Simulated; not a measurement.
# The gap of KCl (Sylvite): a ladder of methods and an error budget, part 3 of 3

The study climbs from cheap functionals to G0W0 on KCl (Sylvite) and then asks what each convergence step is worth.

Density functionals, hybrids, G0W0, plane waves, PAW. Known limits of the many-body steps: not at the basis limit.

So far. Step 12 (G0W0@HSE06, 4×4×4 mesh, 185 empty bands, screening to …): Against the run with 4×4×4 mesh, 185 empty bands, screening to 120 eV on PBE, the gap moves by +0.61 eV, while the start moved by +1.31 eV. Step 13 (G0W0@PBE, 4×4×4 mesh, 185 empty bands, screening to 120 …): Against the run with 4×4×4 mesh, 185 empty bands, screening to 120 eV, the gap moves by +0.02 eV.

In doubt: masses and optical values from hybrid runs of this build are listed as unsure (steps 12, 15), which bears on the screening that GW takes from such a start.

## (14) G0W0@PBE, 4×4×4 mesh, 185 empty bands, screening to 120 eV, hard PAW files

Level of this step: G0W0 on PBE, plane waves, PAW.

Other atomic data (hard PAW) test the pseudisation: the cutoff goes from 420 to 660 eV, with the same valence electrons.

input.yaml

```yaml
crystal:
  lattice:
    - [0.0, 3.14647, 3.14647]
    - [3.14647, 0.0, 3.14647]
    - [3.14647, 3.14647, 0.0]
  atoms:
    - { symbol: K, position: [0.0, 0.0, 0.0] }
    - { symbol: Cl, position: [0.5, 0.5, 0.5] }
kpoints:
  mp_grid: { grid: [4, 4, 4] }
hamiltonian:
  xc: pbe
  pseudopotentials: { kind: paw, source: dft }
scf:
  occupations: { method: fixed }
gw:
  n_empty_bands: 185
  ecut_chi: 120
  qp_bands: [v2, c2]
  qp_kpoints: band_edges
  screening: { model: contour_deformation }
```

On the command line:

```console
dft run input.yaml --threads 3 --pin off --max-ram 92160MiB --backend cuda --events-out ev --progress --plain --runs-dir out --devices 1 --max-vram 13GiB
```

Numbers of over 12 decimals in the logs are rounded to 6 here.

The program printed:

```text
GPUs: using 1 of 1 available (devices: 1).
[...]
GPU FFT provider: cuFFT
GPU libraries: cuBLAS 13.8.2, cuFFT 12.4.0, cuSOLVER 12.3.4
Crystal: 2 atoms, lattice volume = 62.302 Å³
Basis set: ecut = 660 eV, 2421 PW (Γ)
Bands: 12, of which v1, the nominal top of the filled ones, is band 8 counted from 1 (7 counted from 0)
Symmetry: 48 space group operations
[...]
k-points: 8 of 64
[...]
1    10      9.0193    -4.2245    -3.2964    -8.8028  0.8575    10.3163    10.3012  root
[...]
7     7      0.3902   -20.1209     2.5160   -15.5210  0.8009    -1.7516    -1.6937  root
     7     8      0.3902   -20.1209     2.5160   -15.5210  0.8009    -1.7516    -1.6937  root
     7     9      8.8916    -4.2750    -3.2426    -8.6957  0.8565    10.0825    10.0697  root
     7    10      8.8916    -4.2750    -3.2426    -8.6957  0.8565    10.0825    10.0697  root
[key lines of the parts left out:]
SCF converged after 7 iterations
Free energy (F): -2620.864469 eV
Fermi energy:    0.862357 eV
```

The job ended after 6.2 s (1 × NVIDIA H100 80GB HBM3 (shared by 6 runs) with 3 threads of AMD EPYC 7R13 (Zen 3), shared host; peak memory 1.1 GiB).

Numbers from this step:

```yaml
bands_summed: 193
rpa_eps_infinity_on_this_mesh_eigenvalues: 2.173, 2.173, 2.173
plane_waves_in_the_screening_matrix: 169
g0w0_gap_on_the_mesh: 7.878 eV
k_of_the_valence_top: 0, 0, 0
k_of_the_conduction_bottom: 0, 0, 0
starting_gap_on_the_mesh: 5.189 eV
least_direct_g0w0_gap_on_the_computed_points: 7.878 eV
```

Against the run with 4×4×4 mesh, 185 empty bands, screening to 120 eV, the gap moves by −0.0002 eV.

## (15) G0W0@PBE0, 4×4×4 mesh, 185 empty bands, screening to 120 eV

This step: G0W0 on PBE0, plane waves, PAW.

input.yaml, as its differences from that of step 14:

```diff
@@ -11,4 +11,3 @@
 hamiltonian:
-  xc: pbe
-  pseudopotentials: { kind: paw, source: dft }
+  xc: pbe0
 scf:
```

The program printed:

```text
GPUs: using 1 of 1 available (devices: 1).
[...]
GPU FFT provider: cuFFT
GPU libraries: cuBLAS 13.8.2, cuFFT 12.4.0, cuSOLVER 12.3.4
Crystal: 2 atoms, lattice volume = 62.302 Å³
Basis set: ecut = 420 eV, 1243 PW (Γ)
Bands: 12, of which v1, the nominal top of the filled ones, is band 8 counted from 1 (7 counted from 0)
Symmetry: 48 space group operations
[...]
k-points: 8 of 64
[...]
1     9      7.9983    -4.5898    -2.7729    -7.7740  0.8890     8.4104     8.4095  root
     1    10      9.8540    -3.8542    -2.8568    -7.4391  0.8877    10.5850    10.5822  root
[...]
7     7     -1.0432   -20.1937     1.9691   -17.0357  0.8407    -2.2424    -2.2321  root
     7     8     -1.0432   -20.1937     1.9691   -17.0357  0.8407    -2.2424    -2.2321  root
     7     9      9.6891    -3.9295    -2.8222    -7.4105  0.8869    10.3502    10.3479  root
     7    10      9.6891    -3.9295    -2.8222    -7.4105  0.8869    10.3502    10.3479  root
[key lines of the parts left out:]
Free energy (F): -2623.335218 eV
Fermi energy:    -0.532273 eV
```

Run time: 17 s. Hardware: 1 × NVIDIA H100 80GB HBM3 (shared by 6 runs) with 3 threads; peak memory 1.2 GiB.

This step gave:

```
bands summed                                 : 193
RPA ε∞ on this mesh (eigenvalues)            : 1.936, 1.936, 1.936
plane waves in the screening matrix          : 169
G0W0 gap on the mesh                         : 8.706 eV
k of the valence top                         : 0, 0, 0
k of the conduction bottom                   : 0, 0, 0
starting gap on the mesh                     : 7.239 eV
least direct G0W0 gap on the computed points : 8.706 eV
```

Against the run with 4×4×4 mesh, 185 empty bands, screening to 120 eV on HSE06, the gap moves by +0.22 eV, while the start moved by +0.74 eV.

## (16) The ladder

Times are wall times on 1 × NVIDIA H100 80GB HBM3 (shared by 6 runs) with 3 threads of AMD EPYC 7R13 (Zen 3), shared host, good to a factor of about two. G0W0 rows are gaps on the mesh, lowered by the amount that the mesh misses the start's edges, a rough step that assumes the same correction there.

```csv
level,gap (eV),least direct gap (eV),time
PBE,5.19,5.19,7.4 s
LDA,4.74,4.74,3.6 s
r2SCAN,5.83,5.83,4 s
HSE06,6.50,6.50,7.5 s
PBE0,7.24,7.24,8.2 s
DDH-PBE0,8.75,8.75,11 s
G0W0@PBE (65 empty bands),7.65,-,12 s
G0W0@PBE (185 empty bands),7.88,-,12 s
G0W0@PBE (400 empty bands),8.01,-,11 s
G0W0@HSE06 (185 empty bands),8.49,-,16 s
"G0W0@PBE (185 empty bands, plasmon pole)",7.90,-,15 s
"G0W0@PBE (185 empty bands, hard PAW)",7.88,-,6.2 s
G0W0@PBE0 (185 empty bands),8.71,-,17 s
```

## (17) Adding up the best estimate

```csv
term,eV,running total (eV)
"G0W0 on the mesh, top rung",8.012,8.012
"to the limit, by a line in one over the bands through the two top rungs",+0.120,8.132
```

Changes that are not added in, each against a run with equal bands and cutoff:

```csv
change,eV
start HSE06,+0.61
plasmon pole in place of full frequency,+0.02
hard PAW files,−0.0002
start PBE0,+0.83
```

## (18) What came out

* PBE gap: 5.19 eV, direct
* HSE06: 6.50 eV
* PBE0: 7.24 eV
* DDH-PBE0: 8.75 eV
* G0W0, top rung on the mesh: 8.01 eV
* best estimate, G0W0@PBE: 8.13 eV
* GW settings of the top rung: 4×4×4 mesh, 400 empty bands, screening to 200 eV
* known limits: one-shot GW, static lattice; one k mesh, untested

In words: The best estimate for G0W0@PBE is 8.13 eV, direct on the mesh, against 5.19 eV at the start. The pair of rungs below gives a limit −0.11 eV away. Of the changes left open the largest, +0.83 eV, comes from starting at PBE0. Among the functionals DDH-PBE0 comes nearest: +0.62 eV from the estimate. The RPA ε∞ on the GW mesh averages 2.2 against 2.3 from perturbation theory, which takes a denser mesh of its own and holds the xc response as well. All runs took 2.3 min, 64 % of it in G0W0.

[Paths, hosts, dates, memory and timing lines, banners, echoed tables and standing remarks are left out of the program output.]

[Logs are printed without paths, hosts, clocks, repeated set-up lines and the standing remarks that a program may print on its own settings, such as how far it seeks lower states.]

[Runs of the session that timed out or met a known fault of the program may be left out.]

[Cells called generated may have been cut or substituted from an entry of the Crystallography Open Database or the Materials Project.]

[Hosts, paths, dates, database ids (printed as entryN), source tags and the programs' standing remarks are cut or masked in the printed files.]
